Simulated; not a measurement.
**PdS2 (model structure) sheet: optical absorption**

Wanted: the polarisability per area and the absorbance of a PdS2 (model structure) sheet. The structure is a model built here, which may or may not match a known phase.

Method: DFT, PBE, plane-wave PAW, default files, scalar-relativistic, independent-particle optical response without local fields.

## Step 1: Set-up

The cell holds 3 atoms: 1 Pd and 2 S. Its edges and angles: a = 3.658 Å, b = 6.337 Å, c = 28.260 Å, α = 90.0°, β = 90.0°, γ = 30.0°. All Ni replaced by Pd in a single layer of NiS2. Vacuum lies along c. The height across the vacuum is the one that the program set for its solve, not the one typed.

## Step 2: Relaxation

The structure was built or cut out here, so it is relaxed before any spectrum is computed.

This step: DFT, PBE, plane-wave PAW, default files, scalar-relativistic, relaxation.

The input, input.yaml:

```yaml
crystal:
  lattice:
    - [3.65838232, 0.0, 0.0]
    - [5.48757347, 3.16825202, 0.0]
    - [0.0, 0.0, 18.1434411]
  atoms:
    - { symbol: Pd, position: [0.0, 0.0, 0.5] }
    - { symbol: S, position: [0.0, 0.33333333, 0.56145684] }
    - { symbol: S, position: [0.0, 0.33333333, 0.43854316] }
  periodic: [true, true, false]
kpoints:
  mp_grid: { grid: [14, 14, 1] }
scf:
  occupations: { method: fermi_dirac, width: 0.05 }
hamiltonian:
  xc: pbe
  pseudopotentials: { kind: paw }
output:
  forces: true
  stress: true
relax:
  f_tol: 0.02
  max_steps: 50
  cell: {}
```

Run with:

```
$ dft run input.yaml --threads 4 --pin off --max-ram 8192MiB --backend cpu --events-out ev --progress --plain --runs-dir out
```

Numbers of over 12 decimals in the logs are rounded to 6 here.

The log of the run:

```text
Warning: crystal.periodic: the lattice vector that does not repeat stood 0.000° off the slab's normal, 18.143 Å along it as the deck builds it. The run solves the slab on a vector along the normal, 28.260 Å long, with every atom where it was (on the deck's vector they left 15.91 Å outside them, and the widest stretch free of ions among them is 1.12 Å). A fractional position that the run reports is one of the run's ce [...]
Warning: the atoms were moved onto the symmetric positions of the space group found under crystal.symmetry.tolerance 1.0e-5 (fractional; no operation is sought that the atoms, as they stand in a round, miss by more than twice it, and no atom is moved by as much as it), and the run uses the moved positions. Before a round's move an operation carried an atom to 2.44e-8 Å from where it should land, the largest such dist [...]
crystal.periodic: the lattice vector that does not repeat stood 0.000° off the slab's normal, 18.143 Å along it as the deck builds it. The run solves the slab on a vector along the normal, 28.260 Å long, with every atom where it was (on the deck's vector they left 15.91 Å outside them, and the widest stretch free of ions among them is 1.12 Å). A fractional position that the run reports is one of the run's cell, which [...]
Engine: dft, x86_64-unknown-linux-gnu
Pseudopotentials: kind: paw
Pseudopotential: Pd, paw, valence charge 18, recommended cutoff 420 eV (normal), Pd.paw
Pseudopotential: S, paw, valence charge 6, recommended cutoff 420 eV (normal), S.paw
Functional definition: PBE
  parameter kappa = 0.804
  parameter beta = 0.066725
  exchange = pbe_x(kappa = kappa, mu = beta*pi^2/3)
  correlation = pbe_c(beta = beta)
Crystal: 3 atoms, lattice volume = 327.554 Å³
Basis set: ecut = 420 eV, 6299 PW (Γ), exchange–correlation on 50×90×384 points (8 copies of the dense FFT grid, shifted against one another)
Bands: 19, of which v1, the nominal top of the filled ones, is band 15 counted from 1 (14 counted from 0)
Symmetry: 12 space group operations
Space group: P-6m2 (ITA 187), of the structure as read, at distance tolerance 6.9e-5 Å
k-points: 24 of 196 (time reversal used)
Non-local potential: Pd, projectors of the file, l = 0: 2, l = 1: 2, l = 2: 2, l = 3: 1
Non-local potential: S, projectors of the file, l = 0: 2, l = 1: 2, l = 2: 2
PAW form: soft (Blöchl's): semilocal exchange-correlation on the pseudo side does not see the compensation charge
PAW one-centre angular grid: Pd, 590 points (default); XC on 64 Gauss nodes
PAW one-centre angular grid: S, 110 points (default); XC on 64 Gauss nodes
Initial density: superposition of atomic densities (neutral atoms: chi_scale 0, normalization atom), corrected by the library's trained network
Initial wavefunctions: pseudopotential atomic-orbital guess
Functional: x = pbe(κ = 0.804, μ = 0.219515), c = pbe(β = 0.066725)
SCF iter   1: F=—  HF=-8776.508349 eV  |F-HF|=—  |Δ(HF+E_count)|=         —  Δρ=4.30e-3  dr2=8.37e-2  ethr=1.77e-3  ⟨swp⟩=14.0  Hψ=4096  notcnv=0
preconditioner: auto → LDOS  [metal: Δε(μ)=0.020 eV  Ē_g=8.820 eV  σ=0.050 eV  W_gap=0.10  n_scr=16 (ndim 8)  ℏωp=9.6 eV  f_vac=0.797  D(μ)=1.28/eV (n_scr^D=6)  β→1.0]
SCF iter   2: F=—  HF=-8776.512752 eV  |F-HF|=—  |Δ(HF+E_count)|=   4.40e-3  Δρ=2.89e-3  dr2=4.55e-2  ethr=2.79e-4  ⟨swp⟩=4.6  Hψ=1378  notcnv=0
SCF iter   3: F=—  HF=-8776.499375 eV  |F-HF|=—  |Δ(HF+E_count)|=   1.34e-2  Δρ=7.32e-4  dr2=2.49e-3  ethr=1.52e-4  ⟨swp⟩=3.0  Hψ=892  notcnv=0
SCF iter   4: F=—  HF=-8776.498979 eV  |F-HF|=—  |Δ(HF+E_count)|=   3.96e-4  Δρ=9.20e-5  dr2=3.70e-5  ethr=8.31e-6  ⟨swp⟩=3.1  Hψ=1078  notcnv=0
SCF iter   5: F=—  HF=-8776.499212 eV  |F-HF|=—  |Δ(HF+E_count)|=   2.33e-4  Δρ=2.03e-5  dr2=1.86e-6  ethr=1.23e-7  ⟨swp⟩=3.3  Hψ=1116  notcnv=0
SCF iter   6: F=—  HF=-8776.499221 eV  |F-HF|=—  |Δ(HF+E_count)|=   8.35e-6  Δρ=1.04e-5  dr2=3.30e-7  ethr=6.20e-9  ⟨swp⟩=3.5  Hψ=1044  notcnv=0
SCF iter   7: F=-8776.499221 eV  HF=-8776.499221 eV  |F-HF|=1.06e-7  |Δ(HF+E_count)|=   6.69e-8  Δρ=1.26e-6  dr2=6.19e-9  ethr=3.33e-10  ⟨swp⟩=6.6  Hψ=2112  notcnv=0
SCF 1 converged in 7 iterations: F = -8776.499221 eV  dr2 = 6.19e-9
  greatest PAW one-centre occupation: 0.999 electrons in one spin orbital (limit 2), on the Pd atom at site 0 (counted from 0), in its partial waves of l = 0
relax step   1: F+E_penalty+E_count = -8776.49922071 eV  Δ(F+E_penalty+E_count) = +0.000e0 eV  max|allowed force component| = 1.497e-1 eV/Å  Δτ_max = 0.0000 Å  P = +5.333 N/m  Ω = 327.554 Å³  fix = [c, alpha, beta]  reactions: c +0.000 N/m  (7 SCF iters, dr2 threshold 1.00e-7 eV, accepted)
Crystal: 3 atoms, lattice volume = 345.780 Å³
Basis set: ecut = 420 eV, 6791 PW (Γ), exchange–correlation on 50×90×384 points (8 copies of the dense FFT grid, shifted against one another)
Initial density: handed on by an earlier stage of this run
Initial wavefunctions: those handed on with the density
iter 1 solved again at ethr=5.23e-4 eV; its pass at ethr=3.10e-3 eV (dr2=1.57e-1 eV) is discarded
SCF iter   1: F=—  HF=-8776.682563 eV  |F-HF|=—  |Δ(HF+E_count)|=         —  Δρ=5.24e-3  dr2=1.59e-1  ethr=5.23e-4  ⟨swp⟩=2.0  Hψ=3515  notcnv=0
preconditioner: auto → LDOS  [metal: Δε(μ)=0.047 eV  Ē_g=8.656 eV  σ=0.050 eV  W_gap=0.23  n_scr=16 (ndim 8)  ℏωp=9.4 eV  f_vac=0.795  D(μ)=0.89/eV (n_scr^D=6)  β→1.0]
SCF iter   2: F=—  HF=-8776.670126 eV  |F-HF|=—  |Δ(HF+E_count)|=   1.24e-2  Δρ=4.44e-3  dr2=9.29e-2  ethr=5.23e-4  ⟨swp⟩=3.5  Hψ=810  notcnv=0
SCF iter   3: F=—  HF=-8776.656664 eV  |F-HF|=—  |Δ(HF+E_count)|=   1.35e-2  Δρ=4.79e-4  dr2=1.50e-3  ethr=3.10e-4  ⟨swp⟩=2.9  Hψ=945  notcnv=0
SCF iter   4: F=—  HF=-8776.656865 eV  |F-HF|=—  |Δ(HF+E_count)|=   2.01e-4  Δρ=2.03e-4  dr2=1.57e-4  ethr=4.99e-6  ⟨swp⟩=2.7  Hψ=904  notcnv=0
SCF iter   5: F=—  HF=-8776.657036 eV  |F-HF|=—  |Δ(HF+E_count)|=   1.71e-4  Δρ=4.79e-5  dr2=5.11e-6  ethr=5.25e-7  ⟨swp⟩=3.1  Hψ=855  notcnv=0
SCF iter   6: F=—  HF=-8776.657053 eV  |F-HF|=—  |Δ(HF+E_count)|=   1.70e-5  Δρ=2.75e-5  dr2=1.74e-6  ethr=1.70e-8  ⟨swp⟩=2.9  Hψ=991  notcnv=0
SCF iter   7: F=-8776.657054 eV  HF=-8776.657053 eV  |F-HF|=1.41e-7  |Δ(HF+E_count)|=   3.67e-7  Δρ=4.86e-6  dr2=5.51e-8  ethr=1.00e-9  ⟨swp⟩=4.9  Hψ=2540  notcnv=0
SCF 2 converged in 7 iterations: F = -8776.657054 eV  dr2 = 5.51e-8
relax step   2: F+E_penalty+E_count = -8776.65705355 eV  Δ(F+E_penalty+E_count) = -1.578e-1 eV  max|allowed force component| = 4.976e-1 eV/Å  Δτ_max = 0.0114 Å  P = +2.369 N/m  Ω = 345.780 Å³  energy of the carried Pulay correction = -4.938e-4 eV  fix = [c, alpha, beta]  reactions: c +0.000 N/m  (7 SCF iters, dr2 threshold 3.00e-7 eV, accepted)
Crystal: 3 atoms, lattice volume = 379.398 Å³
Basis set: ecut = 420 eV, 7523 PW (Γ), exchange–correlation on 50×90×384 points (8 copies of the dense FFT grid, shifted against one another)
iter 1 solved again at ethr=1.56e-3 eV; its pass at ethr=3.10e-3 eV (dr2=4.68e-1 eV) is discarded
SCF iter   1: F=—  HF=-8776.656667 eV  |F-HF|=—  |Δ(HF+E_count)|=         —  Δρ=1.02e-2  dr2=4.74e-1  ethr=1.56e-3  ⟨swp⟩=1.3  Hψ=3760  notcnv=0
preconditioner: auto → LDOS  [insulator: Δε(μ)=0.118 eV  Ē_g=8.993 eV  σ=0.050 eV  W_gap=0.52  n_scr=16 (ndim 8)  ℏωp=8.9 eV  f_vac=0.809  D(μ)=0.53/eV (n_scr^D=4)  ε∞_Penn≈2.0  β→1.0]
SCF iter   2: F=—  HF=-8776.711226 eV  |F-HF|=—  |Δ(HF+E_count)|=   5.46e-2  Δρ=1.27e-2  dr2=9.10e-1  ethr=1.56e-3  ⟨swp⟩=5.1  Hψ=1197  notcnv=0
SCF iter   3: F=—  HF=-8776.553721 eV  |F-HF|=—  |Δ(HF+E_count)|=   1.58e-1  Δρ=1.59e-3  dr2=1.14e-2  ethr=1.56e-3  ⟨swp⟩=3.5  Hψ=1115  notcnv=0
SCF iter   4: F=—  HF=-8776.553307 eV  |F-HF|=—  |Δ(HF+E_count)|=   4.14e-4  Δρ=1.76e-4  dr2=1.77e-4  ethr=3.81e-5  ⟨swp⟩=3.2  Hψ=1019  notcnv=0
SCF iter   5: F=—  HF=-8776.553532 eV  |F-HF|=—  |Δ(HF+E_count)|=   2.26e-4  Δρ=5.12e-5  dr2=9.71e-6  ethr=5.89e-7  ⟨swp⟩=2.9  Hψ=978  notcnv=0
SCF iter   6: F=—  HF=-8776.553549 eV  |F-HF|=—  |Δ(HF+E_count)|=   1.70e-5  Δρ=1.60e-5  dr2=1.24e-6  ethr=3.24e-8  ⟨swp⟩=3.5  Hψ=1050  notcnv=0
SCF iter   7: F=-8776.553549 eV  HF=-8776.553549 eV  |F-HF|=1.87e-7  |Δ(HF+E_count)|=   2.52e-7  Δρ=4.34e-6  dr2=1.12e-7  ethr=1.00e-9  ⟨swp⟩=7.0  Hψ=2227  notcnv=0
SCF 3 converged in 7 iterations: F = -8776.553549 eV  dr2 = 1.12e-7
relax step   3: F+E_penalty+E_count = -8776.55354929 eV  Δ(F+E_penalty+E_count) = +1.035e-1 eV  max|allowed force component| = 3.177e0 eV/Å  Δτ_max = 0.1434 Å  P = +0.790 N/m  Ω = 379.398 Å³  energy of the carried Pulay correction = -1.338e-3 eV  fix = [c, alpha, beta]  (7 SCF iters, dr2 threshold 3.00e-7 eV, rejected (line search))
[...]
relax step   4: F+E_penalty+E_count = -8776.74368829 eV  Δ(F+E_penalty+E_count) = -8.663e-2 eV  max|allowed force component| = 4.540e-1 eV/Å  Δτ_max = 0.0316 Å  P = +0.785 N/m  Ω = 361.912 Å³  energy of the carried Pulay correction = -9.091e-4 eV  fix = [c, alpha, beta]  reactions: c +0.000 N/m  (9 SCF iters, accepted)
[...]
relax step   5: F+E_penalty+E_count = -8776.76898387 eV  Δ(F+E_penalty+E_count) = -2.530e-2 eV  max|allowed force component| = 1.623e-2 eV/Å  Δτ_max = 0.0300 Å  P = +0.122 N/m  Ω = 372.172 Å³  energy of the carried Pulay correction = -1.163e-3 eV  fix = [c, alpha, beta]  reactions: c +0.000 N/m  (7 SCF iters, dr2 threshold 3.00e-7 eV, accepted)
[...]
relax step   6: F+E_penalty+E_count = -8776.76914818 eV  Δ(F+E_penalty+E_count) = -1.643e-4 eV  max|allowed force component| = 1.002e-2 eV/Å  Δτ_max = 0.0012 Å  P = +0.004 N/m  Ω = 373.331 Å³  energy of the carried Pulay correction = -1.192e-3 eV  fix = [c, alpha, beta]  reactions: c +0.000 N/m  (5 SCF iters, dr2 threshold 2.48e-8 eV, accepted)
Basis set: ecut = 420 eV, 7415 PW (Γ), exchange–correlation on 54×96×384 points (8 copies of the dense FFT grid, shifted against one another)
Initial wavefunctions: pseudopotential atomic-orbital guess (no wavefunctions were taken with the density)
iter 1 solved again at ethr=3.79e-7 eV; its pass at ethr=3.10e-3 eV (dr2=1.14e-4 eV) is discarded
SCF iter   1: F=—  HF=-8776.769278 eV  |F-HF|=—  |Δ(HF+E_count)|=         —  Δρ=1.18e-4  dr2=2.22e-6  ethr=3.79e-7  ⟨swp⟩=4.6  Hψ=5688  notcnv=0
preconditioner: auto → LDOS  [metal: Δε(μ)=0.032 eV  Ē_g=8.482 eV  σ=0.050 eV  W_gap=0.16  n_scr=16 (ndim 8)  ℏωp=9.0 eV  f_vac=0.800  D(μ)=0.75/eV (n_scr^D=4)  β→1.0]
SCF iter   2: F=—  HF=-8776.771056 eV  |F-HF|=—  |Δ(HF+E_count)|=   1.78e-3  Δρ=1.59e-5  dr2=9.87e-7  ethr=7.40e-9  ⟨swp⟩=3.1  Hψ=1138  notcnv=0
SCF iter   3: F=—  HF=-8776.771053 eV  |F-HF|=—  |Δ(HF+E_count)|=   2.96e-6  Δρ=8.90e-6  dr2=3.19e-7  ethr=3.29e-9  ⟨swp⟩=2.2  Hψ=806  notcnv=0
SCF iter   4: F=—  HF=-8776.771055 eV  |F-HF|=—  |Δ(HF+E_count)|=   2.07e-6  Δρ=3.47e-6  dr2=4.32e-8  ethr=1.06e-9  ⟨swp⟩=2.8  Hψ=842  notcnv=0
SCF iter   5: F=—  HF=-8776.771056 eV  |F-HF|=—  |Δ(HF+E_count)|=   5.90e-7  Δρ=4.79e-7  dr2=1.22e-9  ethr=1.44e-10  ⟨swp⟩=2.7  Hψ=920  notcnv=0
SCF iter   6: F=—  HF=-8776.771056 eV  |F-HF|=—  |Δ(HF+E_count)|=   6.65e-8  Δρ=9.85e-8  dr2=2.35e-11  ethr=4.05e-12  ⟨swp⟩=3.2  Hψ=954  notcnv=0
SCF iter   7: F=-8776.771056 eV  HF=-8776.771056 eV  |F-HF|=3.49e-10  |Δ(HF+E_count)|=   3.55e-9  Δρ=2.27e-8  dr2=2.40e-12  ethr=1.00e-12  ⟨swp⟩=8.8  Hψ=2777  notcnv=0
SCF 7 converged in 7 iterations: F = -8776.771056 eV  dr2 = 2.40e-12
relax step   7: F+E_penalty+E_count = -8776.77105586 eV  Δ(F+E_penalty+E_count) = -1.908e-3 eV  max|allowed force component| = 1.050e-2 eV/Å  Δτ_max = 0.0000 Å  P = +0.041 N/m  Ω = 373.331 Å³  fix = [c, alpha, beta]  reactions: c +0.000 N/m  stress off target by 4.12e-2 N/m on what of the cell is left free  SCF on the basis re-selected at this cell (its energy is not comparable with the rows above)  (7 SCF iters)
basis re-selected at this cell: Δ(F+E_penalty+E_count) = -1.908e-3 eV, ΔP = +0.038 N/m vs the last step (what re-selecting the basis moved, of the pressure what is left beyond the Pulay correction that the steps carried, after the strain that the cell walked since its last selection, with what the two solves' SCF thresholds leave and, on support functions, any second-order correction that the steps lacked; it is no measure of the basis error at this ecutwfc). The dense FFT grid was sized anew with the basis: this SCF ran on 27×48×192 points, the steps before it on 25×45×192, so part of this shift can come from that change (see relax.cell in the input reference). [rest of the remark cut]
SCF converged after 7 iterations
Free energy (F): -8776.771056 eV
Harris-Foulkes:  -8776.771056 eV  (|F-HF|=3.49e-10)
Internal energy: -8776.764626 eV  (E = F + TS)
E sigma→0 (E₀):  -8776.767841 eV
Entropy (-TS):   -0.006430 eV (-2.143 meV/atom)
Fermi energy:    -4.154678 eV
--- Per-component energies (eV) ---
  E_band       = -720.145504
  E_kinetic    = 725.172605
  E_local      = -40700.699186  (includes V_loc(G=0)·N_el)
  E_nonlocal   = 276.011135
  E_hartree    = 19851.537834
  E_xc         = -360.666171
  E_vxc        = -383.515663  (∫ρ·V_xc dr)
  E_paw        = -4951.488699  (= ΣΔE_a)
  E_vpaw       = -340.190149  (= ΣTr[D̂ρ^β])
  E_aug_tail   = 0.000206  (compensation charges beyond the density's cutoff)
  E_ewald      = 16383.367649
  E_smearing   = -0.006430  (= −TS)
  E_closure    = -0.000000  (closes the sum)
  Σ components = -8776.771056   (vs F -8776.771056, Δ=0.00e0)
--- Forces (eV/Å), atoms counted from 1 ---
  atom   1  Pd     0.00000000     0.00000000     0.00000000
  atom   2  S     -0.00000000    -0.00000000    -0.01049586
  atom   3  S     -0.00000000    -0.00000000     0.01049586
  max |Σ_I F_I| component: 2.52e-16 eV/Å
--- 2D stress c σ (N/m, compression-positive) ---
        0.041200       0.000000      -0.000000
        0.000000       0.041200      -0.000000
       -0.000000      -0.000000       0.000000
  P = ½ c Tr σ = 0.0412 N/m
--- Relaxed structure (6 steps of the walk, 5 accepted, 1 SCFs on fresh bases) ---
  F+E_penalty+E_count = -8776.77105586 eV   max|allowed force component| = 1.050e-2 eV/Å   (the final SCF, on the basis selected at the relaxed cell)
  cell:  # Å, volume = 373.3306 Å³
    - [3.905658, 6.1637420686545866e-9, 0]
    - [5.858487, 3.382399, 0]
    - [0, 0, 28.260154]
  atoms:
    - { symbol: Pd, position: [0, -6.167905696957425e-17, 0.321007] }
    - { symbol: S, position: [-1.1102230246251565e-16, 0.333333, 0.357835] }
    - { symbol: S, position: [-1.1102230246251565e-16, 0.333333, 0.284180] }
```

It took 20 s on 4 threads of AMD EPYC 7R43, shared host; peak memory 0.73 GiB; 73 s of CPU time.

With the open boundary the program solves in a cell lengthened to 28.3 Å along the normal; volumes below are of that cell.

Step by step:

```csv
step,energy less that of the first step (eV),largest force component (eV/Å),volume (Å³)
1,0.0000,0.1497,327.55
2,-0.1578,0.4976,345.78
3,-0.0543,3.1774,379.40
4,-0.2445,0.4540,361.91
5,-0.2698,0.0162,372.17
6,-0.2699,0.0100,373.33
7*,-0.2718,0.0105,373.33
```

Relaxation steps marked * repeat the geometry before them on a plane-wave basis chosen anew for their cell, so energy and pressure can jump there. Relaxation step 3 was tried and not accepted.

Forces are held to the 12 operations that the run works with; a distortion that breaks them can't arise in this run.

```csv
cell as run,before,after,change
a (Å),3.658,3.906,+6.8 %
b (Å),6.337,6.765,+6.8 %
```

The atoms that moved most (Å, along periodic axes as changes of fractional coordinates times the final cell, across vacuum about the mean position):

```csv
atom,dx,dy,dz,length
S2,0.000,0.000,-0.074,0.074
S3,0.000,0.000,0.074,0.074
```

Final coordinates:

```xyz
3
Lattice="3.9057 0.0000 0.0000 5.8585 3.3824 0.0000 0.0000 0.0000 28.2602" Properties=species:S:1:pos:R:3
Pd    0.0000    0.0000    9.0717
S     1.9528    1.1275   10.1125
S     1.9528    1.1275    8.0310
```

The relaxation ends with a largest force component of 0.010 eV/Å.

## Step 3: Ground state and bands

The self-consistent density comes first; it also tells whether there is a gap, which decides the occupations and the need for a Drude term.

This step: DFT, PBE, plane-wave PAW, default files, scalar-relativistic, ground state.

The cell differs from the one that the last finished run ended in (c 28.260 → 17.080 Å).

The input, input.yaml:

```yaml
crystal:
  lattice:
    - [3.9056581459, 6.2e-09, 0.0]
    - [5.8584872135, 3.3823991821, 0.0]
    - [0.0, 0.0, 17.08]
  atoms:
    - { symbol: Pd, position: [0.0, 0.0, 0.5] }
    - { symbol: S, position: [0.0, 0.3333333333, 0.5609341307] }
    - { symbol: S, position: [0.0, 0.3333333333, 0.4390658693] }
kpoints:
  mp_grid: { grid: [13, 13, 1] }
  band_path:
    path:
      - [0.0, 0.0, 0.0]
      - [0.0, -0.5, 0.0]
      - [0.33333333, 0.0, 0.0]
      - [0.0, 0.0, 0.0]
    npoints: 20
scf:
  occupations: { method: fermi_dirac, width: 0.05 }
  n_extra_bands: 7
hamiltonian:
  xc: pbe
  pseudopotentials: { kind: paw }
output:
  forces: true
  stress: true
  populations: true
  write_bands: true
```

The log of the run:

```text
[...]
Crystal: 3 atoms, lattice volume = 225.635 Å³
Basis set: ecut = 420 eV, 4485 PW (Γ), exchange–correlation on 54×96×240 points (8 copies of the dense FFT grid, shifted against one another)
Bands: 22, of which v1, the nominal top of the filled ones, is band 15 counted from 1 (14 counted from 0)
Symmetry: 12 space group operations
[...]
k-points: 21 of 169 (time reversal used)
[...]
SCF iter   1: F=—  HF=-8776.779017 eV  |F-HF|=—  |Δ(HF+E_count)|=         —  Δρ=5.43e-3  dr2=1.03e-1  ethr=1.77e-3  ⟨swp⟩=8.3  Hψ=2742  notcnv=0  defer=7
[...]
SCF iter   7: F=-8776.771095 eV  HF=-8776.771094 eV  |F-HF|=1.27e-7  |Δ(HF+E_count)|=   7.86e-7  Δρ=1.97e-6  dr2=5.47e-9  ethr=3.31e-10  ⟨swp⟩=6.4  Hψ=2155  notcnv=0
SCF 1 converged in 7 iterations: F = -8776.771095 eV  dr2 = 5.47e-9
[...]
NSCF: frozen V_eff on 61 k-points
SCF converged after 7 iterations
an eigenvalue changed by more than its tolerance at an iteration that met the thresholds in force, so the SCF went on 1 time: the last check found none over its tolerance
Free energy (F): -8776.771095 eV
[...]
Internal energy: -8776.764705 eV  (E = F + TS)
E sigma→0 (E₀):  -8776.767900 eV
Entropy (-TS):   -0.006389 eV (-2.130 meV/atom)
Fermi energy:    -0.608677 eV
[...]
--- Forces (eV/Å), atoms counted from 1 ---
  atom   1  Pd    -0.00000000     0.00000000     0.00000000
  atom   2  S      0.00000000    -0.00000000    -0.01002673
  atom   3  S      0.00000000    -0.00000000     0.01002673
  max |Σ_I F_I| component: 4.51e-17 eV/Å
--- Stress (GPa, compression-positive) ---
        0.023687       0.000000       0.000000
        0.000000       0.023687       0.000000
        0.000000       0.000000      -0.014944
  P = ⅓ Tr σ = 0.0108 GPa (0.108 kbar)
--- Band table (eV; the first three rows and the last of 21) ---
  k-point 0: bands = [... 11 lower, -2.5921, -0.6286, -0.6286, -0.5966, -0.5966, 0.4949, 0.9231, 3.1479, ... 3 higher]
  k-point 1: bands = [... 11 lower, -2.6243, -0.9116, -0.7523, -0.7335, -0.5453, 0.5493, 1.2441, 3.2161, ... 3 higher]
  k-point 2: bands = [... 11 lower, -2.7298, -1.4574, -1.0787, -1.0668, -0.4082, 0.7045, 1.8894, 3.4160, ... 3 higher]
  k-point 20: bands = [... 11 lower, -3.4925, -3.4457, -2.9544, -2.5422, 0.0413, 1.7349, 5.2227, 5.3567, ... 3 higher]
--- Löwdin populations: 3 sites ---
  site symbol       q [e]
     0     Pd     17.1651
     1      S      6.2547
     2      S      6.2547
  spilling = 0.010850 (of n_electrons = 30.000000)
```

Run time: 4.6 s. Hardware: 4 threads; peak memory 0.63 GiB; 17 s of CPU time.

The column dr2 measures how far the density is from self-consistency, as an energy; F and HF (Harris–Foulkes) agree once it is small.

This step gave:

* free energy: -8776.7711 eV
* Fermi energy: -0.6087 eV
* electrons: 30
* symmetry operations: 12
* gap on the path: 0 eV

There are states at the Fermi level within the smearing, so the occupations stay smeared and the carriers get a Drude term. The cell is left with forces up to 0.01 eV/Å after its relaxation.

The electronic bands at the labelled points (eV, zero at the Fermi level; # counts the bands kept):

```csv
point,#7,#8,#9,#10,#11,#12,#13,#14
Γ,-1.98,-0.02,-0.02,0.01,0.01,1.10,1.53,3.76
halfway,-2.37,-1.54,-1.02,-0.94,0.43,1.61,3.29,4.44
M,-2.83,-2.53,-1.98,-1.54,0.79,2.24,3.88,5.55
halfway,-3.01,-2.83,-1.92,-1.85,0.70,2.30,4.85,5.68
K,-2.89,-2.64,-2.54,-1.94,0.65,2.35,5.88,6.04
halfway,-2.48,-1.84,-1.30,-1.15,0.47,1.77,4.00,4.65
Γ,-1.98,-0.02,-0.02,0.01,0.01,1.10,1.53,3.76
```

(Continued in part 2 of 2.)

[Logs are printed without paths, hosts, clocks, repeated set-up lines and the standing remarks that a program may print on its own settings, such as how far it seeks lower states.]

[Hosts, paths, dates, database ids (printed as entryN), source tags and the programs' standing remarks are cut or masked in the printed files.]
